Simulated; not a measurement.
# The gap of SnS2 (P6_3mc): a ladder of methods and an error budget, part 3 of 3

The study climbs from cheap functionals to G0W0 on SnS2 (P6_3mc) and then asks what each convergence step is worth.

Density functionals, hybrids, G0W0, plane waves, PAW. Known limits of the many-body steps: not at the basis limit; no spin-orbit coupling.

So far. Step 9 (G0W0, 6×6×2 mesh, 1069 empty bands, screening to 220 …): Against the run with 6×6×2 mesh, 497 empty bands, screening to 132 eV, PAW set soft_1 files, the gap moves by +0.019 eV. Step 10 (G0W0@HSE06, 6×6×2 mesh, 497 empty bands, screening to …): Against the run with 6×6×2 mesh, 497 empty bands, screening to 132 eV, PAW set soft_1 files on LDA, the gap moves by +0.51 eV, while the start moved by +1.01 eV.

In doubt: masses and optical values from hybrid runs of this build are listed as unsure (steps 10, 13), which bears on the screening that GW takes from such a start.

## (11) G0W0@LDA, 6×6×2 mesh, 497 empty bands, screening to 132 eV, plasmon pole, PAW set soft_1 files

A plasmon pole stands in for the full frequency dependence of the screening; this run shows what that costs in accuracy.

This step: G0W0 on LDA, plane waves, PAW; PAW set soft_1.

File input.yaml:

```yaml
crystal:
  lattice:
    - [3.6758468805, 0.0, 0.0]
    - [-1.8379234402, 3.1833767789, 0.0]
    - [0.0, 0.0, 12.33894862]
  atoms:
    - { symbol: Sn, position: [0.33333333, 0.66666667, 0.62501007] }
    - { symbol: Sn, position: [0.66666667, 0.33333333, 0.12501007] }
    - { symbol: S, position: [0.66666667, 0.33333333, 0.74340412] }
    - { symbol: S, position: [0.33333333, 0.66666667, 0.24340412] }
    - { symbol: S, position: [0.0, 0.0, 0.00658781] }
    - { symbol: S, position: [0.0, 0.0, 0.50658781] }
kpoints:
  mp_grid: { grid: [6, 6, 2] }
hamiltonian:
  xc: lda
  pseudopotentials: { kind: paw, paw: { folder: soft_1 }, xc_functional: pbe }
scf:
  occupations: { method: fixed }
gw:
  n_empty_bands: 497
  ecut_chi: 132
  qp_bands: [v2, c2]
  qp_kpoints: band_edges
  screening: { model: godby_needs }
```

On the command line:

```sh
$ dft run input.yaml --threads 4 --pin off --max-ram 138240MiB --backend cuda --events-out ev --progress --plain --runs-dir out --devices 1 --max-vram 26GiB
```

Numbers of over 12 decimals in the logs are rounded to 6 here.

The log of the run:

```text
GPUs: using 1 of 1 available (devices: 1).
[...]
GPU FFT provider: cuFFT
GPU libraries: cuBLAS 13.8.2, cuFFT 12.4.0, cuSOLVER 12.3.4
Crystal: 6 atoms, lattice volume = 144.386 Å³
Basis set: ecut = 420 eV, 2837 PW (Γ)
Bands: 32, of which v1, the nominal top of the filled ones, is band 26 counted from 1 (25 counted from 0)
Symmetry: 12 space group operations
[...]
k-points: 14 of 72
[...]
1    28      7.7707   -12.1779    -3.4458   -16.2544  0.7874     8.4033     8.4014  root
[...]
12    25      4.6840   -17.5584     2.2240   -14.8396  0.7595     4.1874     4.1893  root
    12    26      5.0821   -18.1017     2.1153   -15.5176  0.7593     4.6119     4.6134  root
    12    27      8.0030   -11.3323    -3.7127   -15.7305  0.7775     8.6911     8.6885  root
    12    28      8.0030   -11.3323    -3.7127   -15.7305  0.7775     8.6911     8.6885  root
[key lines of the parts left out:]
SCF converged after 9 iterations
Free energy (F): -15239.621466 eV
Fermi energy:    5.398143 eV
```

Run time: 44 s. Hardware: 1 × NVIDIA H100 80GB HBM3 (shared by 3 runs) with 4 threads of AMD EPYC 7R13 (Zen 3), shared host; peak memory 3.2 GiB.

Numbers from this step:

| Quantity | Value |
| --- | --- |
| bands summed | 523 |
| plasmon-pole fit frequency | 22.28 eV |
| RPA ε∞ on this mesh (eigenvalues) | 5.082, 8.589, 8.589 |
| plane waves in the screening matrix | 497 |
| G0W0 gap on the mesh | 2.192 eV |
| k of the valence top | 0, 0.1667, 0 |
| k of the conduction bottom | 0, -0.5, 0 |
| starting gap on the mesh | 1.229 eV |
| least direct G0W0 gap on the computed points | 2.424 eV |

Against the run with 6×6×2 mesh, 497 empty bands, screening to 132 eV, PAW set soft_1 files, the gap moves by +0.04 eV.

## (12) G0W0@LDA, 6×6×2 mesh, 497 empty bands, screening to 132 eV, hard PAW files

Other atomic data (hard PAW) test the pseudisation: the cutoff goes from 420 to 640 eV and the valence electrons from 52 to 68, which opens shells that were frozen.

This step: G0W0 on LDA, plane waves, PAW.

input.yaml: that of step 11 with these lines changed.

```diff
@@ -16,3 +16,3 @@
   xc: lda
-  pseudopotentials: { kind: paw, paw: { folder: soft_1 }, xc_functional: pbe }
+  pseudopotentials: { kind: paw, source: dft }
 scf:
@@ -24,2 +24,2 @@
   qp_kpoints: band_edges
-  screening: { model: godby_needs }
+  screening: { model: contour_deformation }
```

The log of the run:

```text
GPUs: using 1 of 1 available (devices: 1).
[...]
GPU FFT provider: cuFFT
GPU libraries: cuBLAS 13.8.2, cuFFT 12.4.0, cuSOLVER 12.3.4
Crystal: 6 atoms, lattice volume = 144.386 Å³
Basis set: ecut = 640 eV, 5361 PW (Γ)
Bands: 41, of which v1, the nominal top of the filled ones, is band 34 counted from 1 (33 counted from 0)
Symmetry: 12 space group operations
[...]
k-points: 14 of 72
[...]
1    36      8.5651   -12.2013    -3.5426   -16.2785  0.7673     9.1040     9.0998  root
[...]
12    33      5.4765   -17.5552     2.2340   -14.8388  0.7171     4.9859     4.9941  root
    12    34      5.8746   -18.0999     2.0984   -15.5182  0.7244     5.3853     5.3913  root
    12    35      8.7966   -11.3440    -3.8325   -15.7459  0.7481     9.3729     9.3659  root
    12    36      8.7966   -11.3440    -3.8325   -15.7459  0.7481     9.3729     9.3659  root
[key lines of the parts left out:]
SCF converged after 9 iterations
Free energy (F): -22641.273051 eV
Fermi energy:    6.190893 eV
```

It took 55 s on 1 × NVIDIA H100 80GB HBM3 (shared by 3 runs) with 4 threads; peak memory 2.5 GiB; 92 s of CPU time.

Numbers from this step:

```yaml
bands_summed: 531
rpa_eps_infinity_on_this_mesh_eigenvalues: 5.080, 8.580, 8.580
plane_waves_in_the_screening_matrix: 497
g0w0_gap_on_the_mesh: 2.151 eV
k_of_the_valence_top: 0, 0.1667, 0
k_of_the_conduction_bottom: 0, -0.5, 0
starting_gap_on_the_mesh: 1.230 eV
least_direct_g0w0_gap_on_the_computed_points: 2.374 eV
```

Against the run with 6×6×2 mesh, 497 empty bands, screening to 132 eV, PAW set soft_1 files, the gap moves by +0.001 eV.

## (13) G0W0@PBE0, 6×6×2 mesh, 497 empty bands, screening to 132 eV, PAW set soft_1 files

This step: G0W0 on PBE0, plane waves, PAW; PAW set soft_1.

input.yaml: that of step 12 with these lines changed.

```diff
@@ -15,4 +15,4 @@
 hamiltonian:
-  xc: lda
-  pseudopotentials: { kind: paw, source: dft }
+  xc: pbe0
+  pseudopotentials: { kind: paw, paw: { folder: soft_1 } }
 scf:
```

The log of the run:

```text
GPUs: using 1 of 1 available (devices: 1).
[...]
GPU FFT provider: cuFFT
GPU libraries: cuBLAS 13.8.2, cuFFT 12.4.0, cuSOLVER 12.3.4
Crystal: 6 atoms, lattice volume = 144.386 Å³
Basis set: ecut = 420 eV, 2837 PW (Γ)
Bands: 32, of which v1, the nominal top of the filled ones, is band 26 counted from 1 (25 counted from 0)
Symmetry: 12 space group operations
[...]
k-points: 14 of 72
[...]
1    27      8.8248   -11.5994    -3.5291   -15.0551  0.8175     8.7515     8.7514  root
     1    28      8.8248   -11.5994    -3.5291   -15.0551  0.8175     8.7515     8.7514  root
[...]
12    25      3.8584   -17.7556     1.9279   -15.8144  0.7798     3.8452     3.8452  root
    12    26      4.2624   -18.2052     1.8295   -16.3725  0.7826     4.2593     4.2593  root
    12    27      9.0862   -10.8979    -3.6009   -14.4608  0.8051     9.0483     9.0483  root
    12    28      9.0862   -10.8979    -3.6009   -14.4608  0.8051     9.0483     9.0483  root
[key lines of the parts left out:]
Free energy (F): -15668.785277 eV
Fermi energy:    4.664641 eV
```

It took 81 s on 1 × NVIDIA H100 80GB HBM3 (shared by 3 runs) with 4 threads; peak memory 2.2 GiB.

Numbers from this step:

```yaml
bands_summed: 523
rpa_eps_infinity_on_this_mesh_eigenvalues: 3.519, 5.479, 5.479
plane_waves_in_the_screening_matrix: 497
g0w0_gap_on_the_mesh: 2.832 eV
k_of_the_valence_top: 0, 0.1667, 0
k_of_the_conduction_bottom: 0, -0.5, 0
starting_gap_on_the_mesh: 2.935 eV
least_direct_g0w0_gap_on_the_computed_points: 3.069 eV
```

Against the run with 6×6×2 mesh, 497 empty bands, screening to 132 eV, PAW set soft_1 files on HSE06, the gap moves by +0.17 eV, while the start moved by +0.69 eV.

## (14) The ladder

Times are wall times on 1 × NVIDIA H100 80GB HBM3 (shared by 3 runs) with 4 threads of AMD EPYC 7R13 (Zen 3), shared host, good to a factor of about two. G0W0 rows are gaps on the mesh, lowered by the amount that the mesh misses the start's edges, a rough step that assumes the same correction there.

| level | gap (eV) | least direct gap (eV) | time |
| --- | --- | --- | --- |
| LDA | 1.21 | 1.44 | 4.4 s |
| LDA+SOC | 1.22 | 1.44 | 8.5 s |
| HSE06 | 2.24 | 2.47 | 25 s |
| PBE0 | 2.94 | 3.16 | 21 s |
| G0W0@LDA (175 empty bands) | 2.09 | - | 18 s |
| G0W0@LDA (497 empty bands) | 2.13 | - | 30 s |
| G0W0@LDA (1069 empty bands) | 2.15 | - | 76 s |
| G0W0@HSE06 (497 empty bands) | 2.66 | - | 65 s |
| G0W0@LDA (497 empty bands, plasmon pole) | 2.18 | - | 44 s |
| G0W0@LDA (497 empty bands, hard PAW) | 2.14 | - | 55 s |
| G0W0@PBE0 (497 empty bands) | 2.83 | - | 81 s |

## (15) Adding up the best estimate

| term | eV | running total (eV) |
| --- | --- | --- |
| G0W0 on the mesh, top rung | 2.169 | 2.169 |
| to the limit, by a line in one over the bands through the two top rungs | +0.017 | 2.186 |
| band edges off the mesh | −0.016 | 2.171 |
| spin-orbit change, from LDA | +0.003 | 2.174 |

Changes that are not added in, each against a run with equal bands and cutoff:

| change | eV |
| --- | --- |
| start HSE06 | +0.51 |
| plasmon pole in place of full frequency | +0.04 |
| hard PAW files | +0.001 |
| start PBE0 | +0.68 |

## (16) What came out

```yaml
lda_gap: 1.21 eV, indirect
hse06: 2.24 eV
pbe0: 2.94 eV
g0w0_top_rung_on_the_mesh: 2.17 eV
best_estimate_g0w0_lda_with_spin_orbit_change: 2.17 eV
gw_settings_of_the_top_rung: 6×6×2 mesh, 1069 empty bands, screening to 220 eV, PAW set soft_1 files
known_limits: one-shot GW, static lattice; one k mesh, untested
```

The best estimate for G0W0@LDA is 2.17 eV, indirect by LDA+SOC, against 1.22 eV at the start (both with spin-orbit coupling). The pair of rungs below gives a limit −0.01 eV away. Of the changes left open the largest, +0.68 eV, comes from starting at PBE0. Among the functionals HSE06 comes nearest: +0.07 eV from the estimate. That ranking leans on the start chosen for G0W0. The RPA ε∞ on the GW mesh averages 7.4 against 7.3 from perturbation theory, which takes a denser mesh of its own and holds the xc response as well. All runs took 7.8 min, 78 % of it in G0W0.

[Paths, hosts, dates, memory and timing lines, banners, echoed tables and standing remarks are left out of the program output.]

[Logs are printed without paths, hosts, clocks, repeated set-up lines and the standing remarks that a program may print on its own settings, such as how far it seeks lower states.]

[Runs of the session that timed out or met a known fault of the program may be left out.]

[Cells called generated may have been cut or substituted from an entry of the Crystallography Open Database or the Materials Project.]

[Hosts, paths, dates, database ids (printed as entryN), source tags and the programs' standing remarks are cut or masked in the printed files.]
